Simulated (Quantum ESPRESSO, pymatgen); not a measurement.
# VN: is the PBE cell converged?, part 2 of 2

The experiment: a structure determination of VN (doi:10.3390/min10020150, 2020; from the Crystallography Open Database) gives coordinates of symmetry Fm-3m and, in the standard setting, a = 4.1328 Å, at 293 K. Of 2 other database entries left by a screen for date, conditions and known doubts (one for each paper, copies merged, outliers from papers on other subjects dropped), 2 agree within 0.3 % on the edges; their volumes differ by -0.6 to -0.3 %. The calculations give a static lattice, without the thermal and zero-point expansion that the measured cell holds, so a cell somewhat smaller than measured can be the better one. Before PBE is judged against this, how far do numerical settings move its result?

Plane-wave DFT relaxations.

So far. Step 4 (PBE, cutoff 735 eV): PBE, cutoff 735 eV: volume error -1.2 %, against -1.2 % for PBE; the edges move by 0.02 % at most. Step 5 (PBE, k-mesh 8×8×8): PBE, k-mesh 8×8×8: volume error -1.2 %, against -1.2 % for PBE; the edges move by 0.00 % at most.

## Step 6: PBE, k-mesh 14×14×14

Level of this step: DFT, PBE, plane waves, GBRV 1.5 ultrasoft potentials, scalar-relativistic, ferromagnetic start, cell and ions relaxed at zero pressure, no thermal or zero-point expansion (Quantum ESPRESSO).

This run takes the base input with another k-mesh, to see whether the cell has converged in Brillouin-zone sampling.

pw.in reads:

```
&control
  calculation = 'vc-relax'
  pseudo_dir = './'
  outdir = './tmp'
  disk_io = 'none'
  tstress = .true.
  tprnfor = .true.
  forc_conv_thr = 3.89e-04
  etot_conv_thr = 1.0e-4
  nstep = 60
/
&system
  ibrav = 0
  nat = 2
  ntyp = 2
  ecutwfc = 40
  ecutrho = 240
  occupations = 'smearing'
  smearing = 'fd'
  degauss = 0.00367
  nspin = 2
  starting_magnetization(1) = 0.40
/
&electrons
  conv_thr = 1.0e-08
  mixing_beta = 0.4
  electron_maxstep = 120
/
&ions
/
&cell
  press_conv_thr = 0.15
/
ATOMIC_SPECIES
  V 50.941 v_pbe_v1.4.uspp.F.UPF
  N 14.007 n_pbe_v1.2.uspp.F.UPF
CELL_PARAMETERS angstrom
  0.00000000 2.06640000 2.06640000
  2.06640000 0.00000000 2.06640000
  2.06640000 2.06640000 0.00000000
ATOMIC_POSITIONS crystal
  V 0.50000000 0.50000000 0.50000000
  N 0.00000000 0.00000000 0.00000000
K_POINTS automatic
  14 14 14 0 0 0
```

The run is started by

```bash
$ OMP_NUM_THREADS=1 mpirun -n 4 pw.x -nk 4 -in pw.in > pw.x.log
```

The program printed:

```text
[banner, memory and clock lines left out]
Program PWSCF v.7.5 starts

          URL

     Message from routine setup:
     using ibrav=0 with symmetry is DISCOURAGED, use correct ibrav instead

     G-vector sticks info

     bravais-lattice index     =            0
     lattice parameter (alat)  =       5.5224  a.u.
     unit-cell volume          =     119.0885 (a.u.)^3
     number of atoms/cell      =            2
[...]
Computing stress (Cartesian axis) and pressure

          total   stress  (Ry/bohr**3)                   (kbar)     P=       -0.20
[...]
-0.00000000  -0.00000134  -0.00000000           -0.00       -0.20       -0.00
   0.00000000  -0.00000000  -0.00000134            0.00       -0.00       -0.20

     Message from routine punch:
     Nothing written, as per user request (disk_io='none')

     [... timings left out ...]
[key lines of the parts left out:]
!    total energy              =    -165.36086916 Ry
total magnetization       =     0.00 Bohr mag/cell
the Fermi energy is    18.6005 ev
convergence has been achieved in  12 iterations
```

The job ended after 24 s (4 MPI ranks of Arm Neoverse V2, shared host; peak memory 0.25 GiB; 97 s of CPU time).

Conventional cell: a = 4.1167 Å (-0.39 %); volume 8.721 Å³ an atom; the starting moments died out.

PBE, k-mesh 14×14×14: volume error -1.2 %, against -1.2 % for PBE; the edges move by 0.00 % at most.

## Step 7: PBE (QE, PseudoDojo)

Quantum ESPRESSO runs PBE again with another set of potentials, PseudoDojo 0.4.1 norm-conserving, and a cutoff of 1143 eV that wasn't tested.

Edit pw.in of step 6 so:

```diff
@@ -15,4 +15,4 @@
   ntyp = 2
-  ecutwfc = 40
-  ecutrho = 240
+  ecutwfc = 84
+  ecutrho = 336
   occupations = 'smearing'
@@ -34,4 +34,4 @@
 ATOMIC_SPECIES
-  V 50.941 v_pbe_v1.4.uspp.F.UPF
-  N 14.007 n_pbe_v1.2.uspp.F.UPF
+  V 50.941 V.upf
+  N 14.007 N.upf
 CELL_PARAMETERS angstrom
@@ -44,2 +44,2 @@
 K_POINTS automatic
-  14 14 14 0 0 0
+  11 11 11 0 0 0
```

The program printed:

```text
[banner, memory and clock lines left out]
Program PWSCF v.7.5 starts

          URL

     Message from routine setup:
     using ibrav=0 with symmetry is DISCOURAGED, use correct ibrav instead

     G-vector sticks info

     bravais-lattice index     =            0
     lattice parameter (alat)  =       5.5224  a.u.
     unit-cell volume          =     119.0885 (a.u.)^3
     number of atoms/cell      =            2
[...]
Computing stress (Cartesian axis) and pressure

          total   stress  (Ry/bohr**3)                   (kbar)     P=        0.02
[...]
0.00000000   0.00000014   0.00000000            0.00        0.02        0.00
   0.00000000   0.00000000   0.00000014            0.00        0.00        0.02

     Message from routine punch:
     Nothing written, as per user request (disk_io='none')

     [... timings left out ...]
[key lines of the parts left out:]
!    total energy              =    -168.51137615 Ry
total magnetization       =     0.00 Bohr mag/cell
the Fermi energy is    18.6629 ev
convergence has been achieved in  14 iterations
```

Elapsed: 46 s, on 4 MPI ranks; peak memory 0.27 GiB.

Conventional cell: a = 4.1167 Å (-0.39 %); volume 8.721 Å³ an atom; the starting moments died out.

PBE (QE, PseudoDojo): volume error -1.2 %, against -1.2 % for PBE; the edges move by 0.00 % at most.

## Step 8: PBE, at most 2 steps

The next run changes the settings shown in the input.

Edit pw.in of step 7 so:

```diff
@@ -9,3 +9,3 @@
   etot_conv_thr = 1.0e-4
-  nstep = 60
+  nstep = 2
 /
@@ -15,4 +15,4 @@
   ntyp = 2
-  ecutwfc = 84
-  ecutrho = 336
+  ecutwfc = 40
+  ecutrho = 240
   occupations = 'smearing'
@@ -34,4 +34,4 @@
 ATOMIC_SPECIES
-  V 50.941 V.upf
-  N 14.007 N.upf
+  V 50.941 v_pbe_v1.4.uspp.F.UPF
+  N 14.007 n_pbe_v1.2.uspp.F.UPF
 CELL_PARAMETERS angstrom
```

The program printed:

```text
[banner, memory and clock lines left out]
Program PWSCF v.7.5 starts

          URL

     Message from routine setup:
     using ibrav=0 with symmetry is DISCOURAGED, use correct ibrav instead

     G-vector sticks info

     bravais-lattice index     =            0
     lattice parameter (alat)  =       5.5224  a.u.
     unit-cell volume          =     119.0885 (a.u.)^3
     number of atoms/cell      =            2
     number of atomic types    =            2
     number of electrons       =        18.00
     number of Kohn-Sham states=           13
     kinetic-energy cutoff     =      40.0000  Ry
     charge density cutoff     =     240.0000  Ry
     scf convergence threshold =      1.0E-08
     mixing beta               =       0.4000
     number of iterations used =            8  plain     mixing
     energy convergence thresh.=      1.0E-04
     force convergence thresh. =      3.9E-04
     press convergence thresh. =      1.5E-01
     Exchange-correlation= SLA  PW   PBE  PBE
                           (   1   4   3   4   0   0   0)
     nstep                     =            2

     celldm(1)=   5.522405  celldm(2)=   0.000000  celldm(3)=   0.000000
     celldm(4)=   0.000000  celldm(5)=   0.000000  celldm(6)=   0.000000

     crystal axes: (cart. coord. in units of alat)
               a(1) = (   0.000000   0.707107   0.707107 )
               a(2) = (   0.707107   0.000000   0.707107 )
               a(3) = (   0.707107   0.707107   0.000000 )

     reciprocal axes: (cart. coord. in units 2 pi/alat)
               b(1) = ( -0.707107  0.707107  0.707107 )
               b(2) = (  0.707107 -0.707107  0.707107 )
               b(3) = (  0.707107  0.707107 -0.707107 )

     PseudoPot. # 1 for V  read from file:
     ./v_pbe_v1.4.uspp.F.UPF
     Pseudo is Ultrasoft + core correction, Zval = 13.0
     Generated by new atomic code, or converted to UPF format
     Using radial grid of  853 points,  6 beta functions with:
                l(1) =   0
                l(2) =   0
                l(3) =   1
[...]
Q(r) pseudized with  8 coefficients,  rinner =    1.100   1.100   1.100
                                                       1.100   1.100

     PseudoPot. # 2 for N  read from file:
     ./n_pbe_v1.2.uspp.F.UPF
     Pseudo is Ultrasoft + core correction, Zval =  5.0
     Generated by new atomic code, or converted to UPF format
     Using radial grid of  729 points,  4 beta functions with:
[...]
l(3) =   1
                l(4) =   1
     Q(r) pseudized with  8 coefficients,  rinner =    0.900   0.900   0.900

     atomic species   valence    mass     pseudopotential
     V                13.00    50.94100     V ( 1.00)
[...]
total energy              =    -165.36089267 Ry
     estimated scf accuracy    <       0.00000004 Ry

     total magnetization       =     0.00 Bohr mag/cell
     absolute magnetization    =     0.00 Bohr mag/cell

     iteration #  5     ecut=    40.00 Ry     beta= 0.40
     Davidson diagonalization with overlap
     ethr =  2.18E-10,  avg # of iterations =  1.1

     Magnetic moment per site  (integrated on atomic sphere of radius R)
     atom   1 (R=0.292)  charge= 10.0646  magn=  0.0000
     atom   2 (R=0.292)  charge=  4.6015  magn= -0.0000

     End of self-consistent calculation
     [... eigenvalues left out ...]
     the Fermi energy is    18.7521 ev

!    total energy              =    -165.36089267 Ry
     estimated scf accuracy    <          4.9E-09 Ry
     smearing contrib. (-TS)   =      -0.00107300 Ry
     internal energy E=F+TS    =    -165.35981967 Ry

     The total energy is F=E-TS. E is the sum of the following terms:
     one-electron contribution =     -37.24002571 Ry
     hartree contribution      =      29.87424537 Ry
     xc contribution           =     -25.13533896 Ry
     ewald contribution        =    -132.85870037 Ry

     total magnetization       =     0.00 Bohr mag/cell
     absolute magnetization    =     0.00 Bohr mag/cell

     convergence has been achieved in   5 iterations

     Forces acting on atoms (cartesian axes, Ry/au):

     atom    1 type  1   force =    -0.00000000   -0.00000000   -0.00000000
     atom    2 type  2   force =     0.00000000    0.00000000    0.00000000

     Total force =     0.000000     Total SCF correction =     0.000000

     Computing stress (Cartesian axis) and pressure

          total   stress  (Ry/bohr**3)                   (kbar)     P=       22.59
   0.00015355  -0.00000000  -0.00000000           22.59       -0.00       -0.00
  -0.00000000   0.00015355  -0.00000000           -0.00       22.59       -0.00
  -0.00000000  -0.00000000   0.00015355           -0.00       -0.00       22.59

     Energy error            =      1.1E-04 Ry
     Gradient error          =      9.4E-32 Ry/Bohr
     Cell gradient error     =      2.3E+01 kbar

     number of scf cycles    =   2
     number of bfgs steps    =   1

     enthalpy           old  =    -165.3607776961 Ry
     enthalpy           new  =    -165.3608926691 Ry

     CASE: enthalpy          _new < enthalpy          _old

     new trust radius        =       0.0051322979 bohr

     The maximum number of steps has been reached.

     End of BFGS Geometry Optimization
     new unit-cell volume =    117.70568 a.u.^3 (    17.44218 Ang^3 )
     density =      6.18321 g/cm^3

CELL_PARAMETERS (angstrom)
  -0.000000000   2.058370757   2.058370757
   2.058370757  -0.000000000   2.058370757
   2.058370757   2.058370757  -0.000000000

ATOMIC_POSITIONS (crystal)
V                0.5000000000        0.5000000000        0.5000000000
N               -0.0000000000       -0.0000000000       -0.0000000000

     Message from routine punch:
     Nothing written, as per user request (disk_io='none')
     NEW-OLD atomic charge density approx. for the potential
     New effective cutoffs (rho, wfc):  237.44   40.30

     Check: negative core charge=   -0.000008
     Generating pointlists ...
     Message from routine punch:
     Nothing written, as per user request (disk_io='none')

     [... timings left out ...]
```

Elapsed: 7.7 s, on 4 MPI ranks; peak memory 0.24 GiB.

The run stopped without converging, so none of its numbers is a property of the system.

The fault put into the input: too few relaxation steps (max_steps = 2).

The walk stopped before its thresholds were met. The cure is a larger step limit or a restart from the last geometry.

## Step 9: Side by side

```csv
run,Δa (%),ΔV (%),wall time
PBE,-0.39,-1.2,15 s
"PBE, k-mesh 6×6×6",-0.28,-0.8,6.6 s
"PBE, cutoff 735 eV",-0.41,-1.2,20 s
"PBE, k-mesh 8×8×8",-0.39,-1.2,11 s
"PBE, k-mesh 14×14×14",-0.39,-1.2,24 s
"PBE (QE, PseudoDojo)",-0.39,-1.2,46 s
```

Quantum ESPRESSO times are on 4 MPI ranks of Arm Neoverse V2, shared host.

## Step 10: Results

* measured volume: 8.824 Å³ an atom
* PBE, base settings: 8.720 Å³ an atom (-1.2 %)
* range over the runs of the table: -1.2 to -0.8 %

What this shows: Among the runs of the table, settings and potentials move the PBE volume by 0.4 points at most (PBE, k-mesh 6×6×6) and single edges by 0.12 %, against a volume error of -1.2 % in the base run. A denser mesh and a higher cutoff move no edge by more than 0.02 %. With other potentials the volume differs by 0.0 points (PBE (QE, PseudoDojo)); their own cutoffs and meshes weren't tested, so this compares set-ups and not programs. Thermal and zero-point motion add to the measured volume, from a few tenths of a percent in stiff or open networks to a few percent in soft salts, soft metals and crystals of the lightest elements. A static lattice lacks it, so the fair target lies below the measured volume, by an amount that wasn't calculated. The other entries differ from the reference by up to 0.6 % in volume. Carbides, nitrides and borides of transition metals are often short of the light element, which shifts the measured edge. The series held 10 more runs that this account leaves out, of which 1 used unsound settings on purpose and 1 other didn't finish. Their results may lie outside the ranges given here.

[Logs are printed without paths, hosts, clocks, repeated set-up lines and the standing remarks that a program may print on its own settings, such as how far it seeks lower states.]

[Hosts, paths, dates, database ids (printed as entryN), source tags and the programs' standing remarks are cut or masked in the printed files.]

[Quantum ESPRESSO's closing line is left out.]
